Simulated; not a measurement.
# The substitutional impurity Nb_Si in SiC (P6_3mc) at charge +1

How does the lattice of SiC (P6_3mc) respond to Nb_Si at charge +1, and which states lie at the filling edge? The model is a cell of 108 host atoms with 1 Si taken out and 1 Nb put in.

Program: an electronic-structure code. Level of theory: plane-wave PAW DFT, r2SCAN; relaxation and single points of a defect supercell at fixed charge in a uniform background. Results are calculated unless marked as measured.

**1. Set-up**

The cell holds 108 atoms: 53 Si, 54 C and 1 Nb. Cell: a = 9.236 Å, b = 9.236 Å, c = 15.108 Å, α = 90.0°, β = 90.0°, γ = 120.0°. It derives from SiC (space group P6_3mc). Nearest the centre at fractional (0.667, 0.667, 0.500): Nb101 at 0.00 Å, C71 at 1.89 Å, C107 at 1.89 Å, C59 at 1.89 Å, C104 at 1.89 Å, Si77 at 3.08 Å, Si53 at 3.08 Å, Si5 at 3.08 Å. The cell carries charge +1.

The host's dielectric constants go in as inputs: (7.09, 7.09, 7.35) for the electrons alone, (10.43, 10.43, 10.95) with the ions, computed on the host (DFPT, PBEsol, on the r2SCAN cell), and a cell off the functional's own equilibrium shifts the ionic part.

The cell's shortest repeat is 9.2 Å.

**2. Geometry, r2SCAN**

Random displacements of about 0.05 Å break the site symmetry at the start, so that the relaxation can reach a distorted minimum if there is one. Forces are taken at one point at (¼, ¼, ¼). The cell holds 1 electron fewer than the neutral one, with a uniform background that keeps it neutral on the whole.

qp1.relax/input.yaml reads:

```yaml
crystal:
  lattice:
    - [9.23599493, 0.0, 0.0]
    - [-4.61799746, 7.99860624, 0.0]
    - [0.0, 0.0, 15.1078644]
  atoms:
    - { symbol: Si, position: [0.11111111, 0.22222222, 0.8329854] }
    - { symbol: Si, position: [0.22222222, 0.11111111, 0.3329854] }
[... 2 atom lines left out ...]
    - { symbol: Si, position: [0.0, 0.0, 0.49972248] }
[... 2 atom lines left out ...]
    - { symbol: C, position: [0.0, 0.0, 0.37436694] }
[... 2 atom lines left out ...]
    - { symbol: C, position: [0.22222222, 0.11111111, 0.54152848] }
[... 2 atom lines left out ...]
    - { symbol: Si, position: [0.22222222, 0.44444444, 0.3329854] }
    - { symbol: Si, position: [0.22222222, 0.44444444, 0.66650102] }
[... 7 atom lines left out ...]
    - { symbol: C, position: [0.22222222, 0.44444444, 0.54152848] }
[... 5 atom lines left out ...]
    - { symbol: Si, position: [0.0, 0.66666667, 0.49972248] }
[... 2 atom lines left out ...]
    - { symbol: C, position: [0.0, 0.66666667, 0.37436694] }
    - { symbol: C, position: [0.11111111, 0.88888889, 0.70799668] }
[... 1 atom line left out ...]
    - { symbol: C, position: [0.22222222, 0.77777778, 0.54152848] }
[... 5 atom lines left out ...]
    - { symbol: Si, position: [0.33333333, 0.0, 0.49972248] }
[... 3 atom lines left out ...]
    - { symbol: C, position: [0.44444444, 0.22222222, 0.70799668] }
[... 1 atom line left out ...]
    - { symbol: C, position: [0.55555556, 0.11111111, 0.54152848] }
[... 2 atom lines left out ...]
    - { symbol: Si, position: [0.55555556, 0.44444444, 0.3329854] }
    - { symbol: Si, position: [0.55555556, 0.44444444, 0.66650102] }
[... 1 atom line left out ...]
    - { symbol: Si, position: [0.33333333, 0.33333333, 0.49972248] }
[... 2 atom lines left out ...]
    - { symbol: C, position: [0.33333333, 0.33333333, 0.37436694] }
    - { symbol: C, position: [0.44444444, 0.55555556, 0.70799668] }
    - { symbol: C, position: [0.55555556, 0.44444444, 0.20799668] }
    - { symbol: C, position: [0.55555556, 0.44444444, 0.54152848] }
[... 2 atom lines left out ...]
    - { symbol: Si, position: [0.55555556, 0.77777778, 0.3329854] }
    - { symbol: Si, position: [0.55555556, 0.77777778, 0.66650102] }
[... 1 atom line left out ...]
    - { symbol: Si, position: [0.33333333, 0.66666667, 0.49972248] }
[... 2 atom lines left out ...]
    - { symbol: C, position: [0.33333333, 0.66666667, 0.37436694] }
    - { symbol: C, position: [0.44444444, 0.88888889, 0.70799668] }
    - { symbol: C, position: [0.55555556, 0.77777778, 0.20799668] }
    - { symbol: C, position: [0.55555556, 0.77777778, 0.54152848] }
[... 2 atom lines left out ...]
    - { symbol: Si, position: [0.88888889, 0.11111111, 0.3329854] }
    - { symbol: Si, position: [0.88888889, 0.11111111, 0.66650102] }
[... 1 atom line left out ...]
    - { symbol: Si, position: [0.66666667, 0.0, 0.49972248] }
[... 2 atom lines left out ...]
    - { symbol: C, position: [0.66666667, 0.0, 0.37436694] }
[... 2 atom lines left out ...]
    - { symbol: C, position: [0.88888889, 0.11111111, 0.54152848] }
[... 2 atom lines left out ...]
    - { symbol: Si, position: [0.88888889, 0.44444444, 0.3329854] }
    - { symbol: Si, position: [0.88888889, 0.44444444, 0.66650102] }
[... 1 atom line left out ...]
    - { symbol: Si, position: [0.66666667, 0.33333333, 0.49972248] }
[... 2 atom lines left out ...]
    - { symbol: C, position: [0.66666667, 0.33333333, 0.37436694] }
    - { symbol: C, position: [0.77777778, 0.55555556, 0.70799668] }
[... 1 atom line left out ...]
    - { symbol: C, position: [0.88888889, 0.44444444, 0.54152848] }
[... 2 atom lines left out ...]
    - { symbol: Si, position: [0.88888889, 0.77777778, 0.3329854] }
    - { symbol: Si, position: [0.88888889, 0.77777778, 0.66650102] }
[... 1 atom line left out ...]
    - { symbol: Nb, position: [0.66666667, 0.66666667, 0.49972248] }
[... 2 atom lines left out ...]
    - { symbol: C, position: [0.66666667, 0.66666667, 0.37436694] }
    - { symbol: C, position: [0.77777778, 0.88888889, 0.70799668] }
    - { symbol: C, position: [0.88888889, 0.77777778, 0.20799668] }
    - { symbol: C, position: [0.88888889, 0.77777778, 0.54152848] }
    - { symbol: C, position: [0.77777778, 0.88888889, 0.04152848] }
  host:
    repeats: [3, 3, 1]
    atoms:
      - { symbol: Si, position: [0.33333333, 0.66666667, 0.8329854] }
      - { symbol: Si, position: [0.66666667, 0.33333333, 0.3329854] }
      # ... 10 more atoms of the perfect host
total_charge: 1
basis:
  ecutwfc: 500
  xc_grid: 2
hamiltonian:
  xc: r2scan
  pseudopotentials: { kind: paw, paw: { folder: soft_1 } }
kpoints:
  mp_grid: { grid: [1, 1, 1], shift: [0.25, 0.25, 0.25] }
scf:
  occupations: { method: fixed }
  max_iter: 100
output:
  forces: true
  charged_corrections:
    epsilon: [7.09, 7.09, 7.35]
    static_epsilon: [10.43, 10.43, 10.95]
    defect_position: [0.666667, 0.666667, 0.499722]
relax:
  f_tol: 0.02
  max_steps: 80
  random_displacement: { amplitude: 0.05, seed: 8704 }
checkpoint:
  write: "../qp1.relax.run"
  compress: false
  write_wavefunctions: true
  write_every: 100000
```

Run with:

```bash
dft run input.yaml --threads 4 --pin off --max-ram 15073MiB --backend cpu --events-out ev --progress --plain --runs-dir out
```

Numbers of over 12 decimals in the logs are rounded to 6 here.

Log:

```text
[... repeated set-up lines and file paths are left out, and long positions are rounded to six places ...]
Engine: dft, aarch64-unknown-linux-gnu
Pseudopotentials: kind: paw
Pseudopotential: Si, paw, valence charge 4, recommended cutoff 500 eV (meta_gga), soft_1/Si.paw
Pseudopotential: C, paw, valence charge 4, recommended cutoff 500 eV (meta_gga), soft_1/C.paw
Pseudopotential: Nb, paw, valence charge 13, recommended cutoff 500 eV (meta_gga), soft_1/Nb.paw
Functional definition: r2SCAN
  parameter k0 = 0.174
  parameter k1 = 0.065
  parameter a1 = 4.9479
  exchange = r2scan_x(k0 = k0, k1 = k1, a1 = a1)
  correlation = r2scan_c
Crystal: 108 atoms, lattice volume = 1116.095 Å³
Basis set: ecut = 500 eV, 28399 PW (Γ), exchange–correlation on 144×144×240 points (8 copies of the dense FFT grid, shifted against one another)
Bands: 328, of which v1, the nominal top of the filled ones, is band 220 counted from 1 (219 counted from 0)
Symmetry: 1 space group operations
k-points: 1
Non-local potential: Si, projectors of the file, l = 0: 2, l = 1: 2, l = 2: 1
Non-local potential: C, projectors of the file, l = 0: 2, l = 1: 2, l = 2: 1
Non-local potential: Nb, projectors of the file, l = 0: 3, l = 1: 2, l = 2: 2, l = 3: 1
PAW form: soft (Blöchl's): semilocal exchange-correlation on the pseudo side does not see the compensation charge
PAW frozen core: Si, regenerated for the run's functional (the file was generated under x = pbe(κ = 0.804, μ = 0.219515), c = pbe(β = 0.066725))
PAW frozen core: C, regenerated for the run's functional (the file was generated under x = pbe(κ = 0.804, μ = 0.219515), c = pbe(β = 0.066725))
PAW frozen core: Nb, regenerated for the run's functional (the file was generated under x = pbe(κ = 0.804, μ = 0.219515), c = pbe(β = 0.066725))
PAW one-centre angular grid: Si, 302 points (default); XC on 160 Gauss nodes
PAW one-centre angular grid: C, 302 points (default); XC on 219 of its mesh's 2255 points in the sphere
PAW one-centre angular grid: Nb, 590 points (default); XC on 160 Gauss nodes
Initial density: superposition of atomic densities (chi_scale 0.1, normalization cell, long waves kept (reshape's long-wave potential 0.34 eV rms))
Initial wavefunctions: pseudopotential atomic-orbital guess
Functional: x = r2scan, c = r2scan; τ floored in thin density (d = 2e-4 eV/Å³)
SCF iter   1: F=—  HF=-52124.725879 eV  |F-HF|=—  |Δ(HF+E_count)|=         —  Δρ=1.35e-1  dr2=2.49e2  dr2_τ=2.82e1  ethr=3.10e-3  ⟨swp⟩=5.0  Hψ=1117  notcnv=0  defer=106
preconditioner: auto → Resta (q_TF=auto, 2.336 Å⁻¹)  ε∞=3.9  [insulator: Δε(μ)=2.742 eV  Ē_g=13.499 eV  n_scr=244 (ndim 8)  ℏωp=23.1 eV  f_vac=0.000  ε∞_Penn≈3.9]
SCF iter   2: F=—  HF=-52062.171357 eV  |F-HF|=—  |Δ(HF+E_count)|=    6.26e1  Δρ=4.93e-2  dr2=2.63e1  dr2_τ=3.10e0  ethr=3.10e-3  ⟨swp⟩=3.0  Hψ=680  notcnv=0  defer=106
SCF iter   3: F=—  HF=-52063.531193 eV  |F-HF|=—  |Δ(HF+E_count)|=    1.36e0  Δρ=1.95e-2  dr2=3.14e0  dr2_τ=2.06e-1  ethr=3.10e-3  ⟨swp⟩=3.0  Hψ=772  notcnv=0  defer=104
SCF iter   4: F=—  HF=-52064.091385 eV  |F-HF|=—  |Δ(HF+E_count)|=   5.60e-1  Δρ=6.10e-3  dr2=7.64e-1  dr2_τ=1.21e-1  ethr=7.14e-4  ⟨swp⟩=4.0  Hψ=451  notcnv=0  defer=106
SCF iter   5: F=—  HF=-52064.001039 eV  |F-HF|=—  |Δ(HF+E_count)|=   9.03e-2  Δρ=1.15e-3  dr2=9.65e-3  dr2_τ=1.23e-3  ethr=1.74e-4  ⟨swp⟩=4.0  Hψ=451  notcnv=0  defer=106
SCF iter   6: F=—  HF=-52064.003294 eV  |F-HF|=—  |Δ(HF+E_count)|=   2.26e-3  Δρ=2.85e-4  dr2=1.13e-3  dr2_τ=7.17e-5  ethr=2.19e-6  ⟨swp⟩=2.0  Hψ=492  notcnv=0  defer=106
SCF iter   7: F=—  HF=-52064.003491 eV  |F-HF|=—  |Δ(HF+E_count)|=   1.96e-4  Δρ=7.22e-5  dr2=5.90e-5  dr2_τ=4.92e-6  ethr=2.57e-7  ⟨swp⟩=3.0  Hψ=574  notcnv=0  defer=106
SCF iter   8: F=-52064.003489 eV  HF=-52064.003490 eV  |F-HF|=1.69e-6  |Δ(HF+E_count)|=   4.34e-7  Δρ=1.70e-5  dr2=4.04e-6  dr2_τ=3.63e-7  ethr=2.27e-9  ⟨swp⟩=5.0  Hψ=1080  notcnv=0
SCF 1 converged in 8 iterations: F = -52064.003489 eV  dr2 = 4.04e-6
  greatest PAW one-centre occupation: 1.001 electrons in one spin orbital (limit 2), on the Nb atom at site 100 (counted from 0), in its partial waves of l = 0
relax step   1: F+E_penalty+E_count = -52064.00348853 eV  Δ(F+E_penalty+E_count) = +0.000e0 eV  max|allowed force component| = 4.101e0 eV/Å  Δτ_max = 0.0000 Å  (8 SCF iters, dr2 threshold 1.00e-5 eV, accepted)
[... the SCF cycles and remarks between the steps are left out from here to the last step ...]
relax step   2: F+E_penalty+E_count = -52067.86160254 eV  Δ(F+E_penalty+E_count) = -3.858e0 eV  max|allowed force component| = 1.092e0 eV/Å  Δτ_max = 0.1326 Å  (6 SCF iters, dr2 threshold 1.00e-4 eV, accepted)
relax step   3: F+E_penalty+E_count = -52068.59396806 eV  Δ(F+E_penalty+E_count) = -7.324e-1 eV  max|allowed force component| = 4.223e-1 eV/Å  Δτ_max = 0.0558 Å  (5 SCF iters, dr2 threshold 7.45e-5 eV, accepted)
relax step   4: F+E_penalty+E_count = -52068.60026310 eV  Δ(F+E_penalty+E_count) = -6.295e-3 eV  max|allowed force component| = 2.752e-1 eV/Å  Δτ_max = 0.0354 Å  (5 SCF iters, dr2 threshold 1.26e-5 eV, accepted)
relax step   5: F+E_penalty+E_count = -52068.61331185 eV  Δ(F+E_penalty+E_count) = -1.305e-2 eV  max|allowed force component| = 3.190e-2 eV/Å  Δτ_max = 0.0134 Å  (5 SCF iters, dr2 threshold 1.13e-5 eV, accepted)
SCF iter   1: F=—  HF=-52068.614114 eV  |F-HF|=—  |Δ(HF+E_count)|=         —  Δρ=1.49e-4  dr2=2.60e-4  dr2_τ=3.22e-4  ethr=1.01e-6  ⟨swp⟩=5.0  Hψ=624  notcnv=0  defer=106
SCF iter   2: F=—  HF=-52068.614167 eV  |F-HF|=—  |Δ(HF+E_count)|=   5.30e-5  Δρ=8.14e-5  dr2=6.33e-5  dr2_τ=2.29e-6  ethr=5.90e-8  ⟨swp⟩=2.0  Hψ=549  notcnv=0  defer=106
SCF iter   3: F=—  HF=-52068.613697 eV  |F-HF|=—  |Δ(HF+E_count)|=   4.70e-4  Δρ=2.83e-5  dr2=1.49e-5  dr2_τ=2.51e-6  ethr=1.44e-8  ⟨swp⟩=2.0  Hψ=444  notcnv=0  defer=105
SCF iter   4: F=—  HF=-52068.613695 eV  |F-HF|=—  |Δ(HF+E_count)|=   1.61e-6  Δρ=7.66e-6  dr2=5.28e-7  dr2_τ=4.99e-8  ethr=3.39e-9  ⟨swp⟩=2.0  Hψ=444  notcnv=0  defer=105
SCF iter   5: F=-52068.613696 eV  HF=-52068.613696 eV  |F-HF|=1.20e-8  |Δ(HF+E_count)|=   1.72e-7  Δρ=2.11e-6  dr2=3.77e-8  dr2_τ=2.99e-9  ethr=2.27e-11  ⟨swp⟩=4.0  Hψ=941  notcnv=0
SCF 6 converged in 5 iterations: F = -52068.613696 eV  dr2 = 3.77e-8
relax step   6: F+E_penalty+E_count = -52068.61369565 eV  Δ(F+E_penalty+E_count) = -3.838e-4 eV  max|allowed force component| = 7.517e-3 eV/Å  Δτ_max = 0.0016 Å  (5 SCF iters, accepted)
NSCF: frozen V_eff on 1 k-points
the band table was solved once a step of the walk had ended and its energy, with any forces and stress, was formed, with the checks that follow a solve (1725 applications of the Hamiltonian). They found nothing against the state; [...]
iter 1 solved again at ethr=8.58e-12 eV; its pass at ethr=3.10e-3 eV (dr2=3.78e-8 eV) is discarded
SCF iter   1: F=—  HF=-52068.613696 eV  |F-HF|=—  |Δ(HF+E_count)|=         —  Δρ=2.12e-6  dr2=3.77e-8  dr2_τ=2.99e-9  ethr=8.58e-12  ⟨swp⟩=1.0  Hψ=913  notcnv=0
SCF iter   2: F=-52068.613696 eV  HF=-52068.613696 eV  |F-HF|=7.68e-9  |Δ(HF+E_count)|=   1.06e-8  Δρ=1.26e-6  dr2=1.25e-8  dr2_τ=3.93e-10  ethr=8.58e-12  ⟨swp⟩=3.0  Hψ=737  notcnv=0
SCF 7 converged in 2 iterations: F = -52068.613696 eV  dr2 = 1.25e-8
NSCF: frozen V_eff on 1 k-points
the band table was solved once a step of the walk had ended and its energy, with any forces and stress, was formed, with the checks that follow a solve (1056 applications of the Hamiltonian). They found nothing against the state; [...]
SCF converged after 2 iterations
Free energy (F): -52068.613696 eV
Harris-Foulkes:  -52068.613696 eV  (|F-HF|=7.68e-9)
Internal energy: -52068.613696 eV  (E = F + TS)
E sigma→0 (E₀):  -52068.613696 eV
Fermi energy:    9.277320 eV
--- Per-component energies (eV) ---
  E_band       = 1225.088437
  E_kinetic    = 7536.995358
  E_local      = -6394.187748  (includes V_loc(G=0)·N_el)
  E_nonlocal   = 2450.618179
  E_hartree    = 2235.512518
  E_xc         = -5577.963445
  E_vxc        = -6523.175476  (∫ρ·V_xc dr)
  E_paw        = -36055.365798  (= ΣΔE_a)
  E_vpaw       = -623.184321  (= ΣTr[D̂ρ^β])
  E_aug_tail   = 0.000804  (compensation charges beyond the density's cutoff)
  E_vtau       = 306.996365  (kinetic-family band-sum trace: ∫τ·v_τ [+ j·A + Jᵃ·Aᵃ] dr)
  E_ewald      = -16258.642390
  E_core_change = -5.581174  (= ΣΔE_core)
  E_smearing   = -0.000000  (= −TS)
  E_closure    = -0.000000  (closes the sum)
  E_deformation_potential = 18.277230  (in the stress; not in F)
  Σ components = -52068.613696   (vs F -52068.613696, Δ=0.00e0)
--- Forces (eV/Å), atoms counted from 1 ---
  atom   1  Si    -0.00037585     0.00156833    -0.00042284
  atom   2  Si    -0.00225970    -0.00096538    -0.00020434
  [... 2 atoms left out ...]
  atom   5  Si    -0.00281692     0.00026640    -0.00152925
  [... 47 atoms left out ...]
  atom  53  Si    -0.00259668    -0.00277426    -0.00246440
  [... 5 atoms left out ...]
  atom  59  C      0.00146090    -0.00006144    -0.00123170
  [... 5 atoms left out ...]
  atom  65  Si    -0.00150194     0.00128067     0.00490499
  [... 5 atoms left out ...]
  atom  71  C     -0.00016018     0.00530032    -0.00367341
  [... 5 atoms left out ...]
  atom  77  Si     0.00052864    -0.00594206     0.00509131
  [... 11 atoms left out ...]
  atom  89  Si     0.00034895    -0.00056553    -0.00038322
  [... 11 atoms left out ...]
  atom 101  Nb    -0.00258085    -0.00348302     0.00064371
  [... 2 atoms left out ...]
  atom 104  C      0.00541386     0.00694367     0.00005806
  [... 2 atoms left out ...]
  atom 107  C      0.00217031    -0.00180833    -0.00462972
  [... 1 atom left out ...]
  max |Σ_I F_I| component: 6.24e-2 eV/Å
--- Charged-cell corrections in eV (Makov–Payne, q = +1.000 e, ε = [10.430, 10.430, 10.950]) ---
  F (periodic)     = -52068.613696  (uncorrected; the corrections below are reported, never added to it)
  E_corr1          = +0.166523  (monopole, q²α_M/2ε̄L, of the cell on which ε is isotropic)
  F Makov-Payne    = -52068.447173  (F + E_corr1; no measured alignment; for a localised charge, not one spread in a band: unchecked)
  no potential alignment in this run, which stands beside a crystal: run the host's input off dft write-host-input, and read the two finished runs by dft place-levels (neither reads a slab, a wire or a sheet, whose cell leaves a vacuum)
--- Band table (eV) ---
  k-point 0: bands = ["-46.9306", "-22.5053", "-22.4604", "-22.4440", [... 320 left out ...] "18.2426", "18.2754", "18.3050", "18.3401"]
--- Relaxed structure (6 steps of the walk, 6 accepted, 0 SCFs on fresh bases) ---
  F+E_penalty+E_count = -52068.61369565 eV   max|allowed force component| = 7.517e-3 eV/Å
  atoms:
    - { symbol: Si, position: [0.111635, 0.221500, 0.833522] }
    - { symbol: Si, position: [0.222267, 0.110905, 0.332312] }
    [... 2 atoms left out ...]
    - { symbol: Si, position: [0.003268, 0.003353, 0.499696] }
    [... 47 atoms left out ...]
    - { symbol: Si, position: [0.329822, 0.329913, 0.499711] }
    [... 5 atoms left out ...]
    - { symbol: C, position: [0.550934, 0.431464, 0.545187] }
    [... 5 atoms left out ...]
    - { symbol: Si, position: [0.328535, 0.666130, 0.499353] }
    [... 5 atoms left out ...]
    - { symbol: C, position: [0.547259, 0.785878, 0.545191] }
    [... 5 atoms left out ...]
    - { symbol: Si, position: [0.667051, 0.004647, 0.499355] }
    [... 11 atoms left out ...]
    - { symbol: Si, position: [0.667726, 0.330787, 0.499619] }
    [... 11 atoms left out ...]
    - { symbol: Nb, position: [0.664789, 0.668209, 0.498199] }
    [... 2 atoms left out ...]
    - { symbol: C, position: [0.666099, 0.667264, 0.365504] }
    [... 2 atoms left out ...]
    - { symbol: C, position: [0.901695, 0.782256, 0.545122] }
    [... 1 atom left out ...]
```

The job ended after 3.4 min (4 threads of Arm Neoverse V1, shared host; peak memory 3.1 GiB).

Relaxation path:

| step | energy less that of the first step (eV) | largest force component (eV/Å) |
| --- | --- | --- |
| 1 | 0.0000 | 4.1008 |
| 2 | -3.8581 | 1.0916 |
| 3 | -4.5905 | 0.4223 |
| 4 | -4.5968 | 0.2752 |
| 5 | -4.6098 | 0.0319 |
| 6 | -4.6102 | 0.0075 |

The atoms that moved most (Å, from the sites as typed, ahead of the random displacement, the mean shift of all atoms taken out):

```
atom      dx      dy      dz  length
 C71  -0.117   0.067   0.052   0.145
C104  -0.011   0.007  -0.137   0.138
 C59   0.014  -0.101   0.052   0.115
C107   0.095   0.038   0.051   0.114
Si62  -0.041   0.024  -0.047   0.066
Si98   0.028   0.022  -0.043   0.056
Si50  -0.005  -0.035  -0.043   0.055
Si63  -0.016   0.009   0.052   0.055
```

The largest force component ends at 0.0075 eV/Å, within the tolerance of 0.02 eV/Å. The energy fell by 4.61 eV, counted from the randomly displaced start.

Neighbours of Nb101 at the end:

```
atom  distance (Å)
C104         2.005
 C71         2.011
 C59         2.023
C107         2.024
Si65         3.096
Si77         3.097
Si62         3.109
Si53         3.109
 Si5         3.111
Si50         3.126
Si98         3.127
Si89         3.130
Si29         3.131
Si63         3.140
Si51         3.161
Si99         3.161
```

(Continued in part 2 of 2.)

[Logs are printed without paths, hosts, clocks, repeated set-up lines and the standing remarks that a program may print on its own settings, such as how far it seeks lower states.]

[Hosts, paths, dates, database ids (printed as entryN), source tags and the programs' standing remarks are cut or masked in the printed files.]

[A defect's name tells the site on which it was built; relaxed atoms can leave that site.]

[For some hosts the program warned that the k-mesh of the response run may be too coarse for force constants and the static dielectric constant; such warnings are not shown here.]
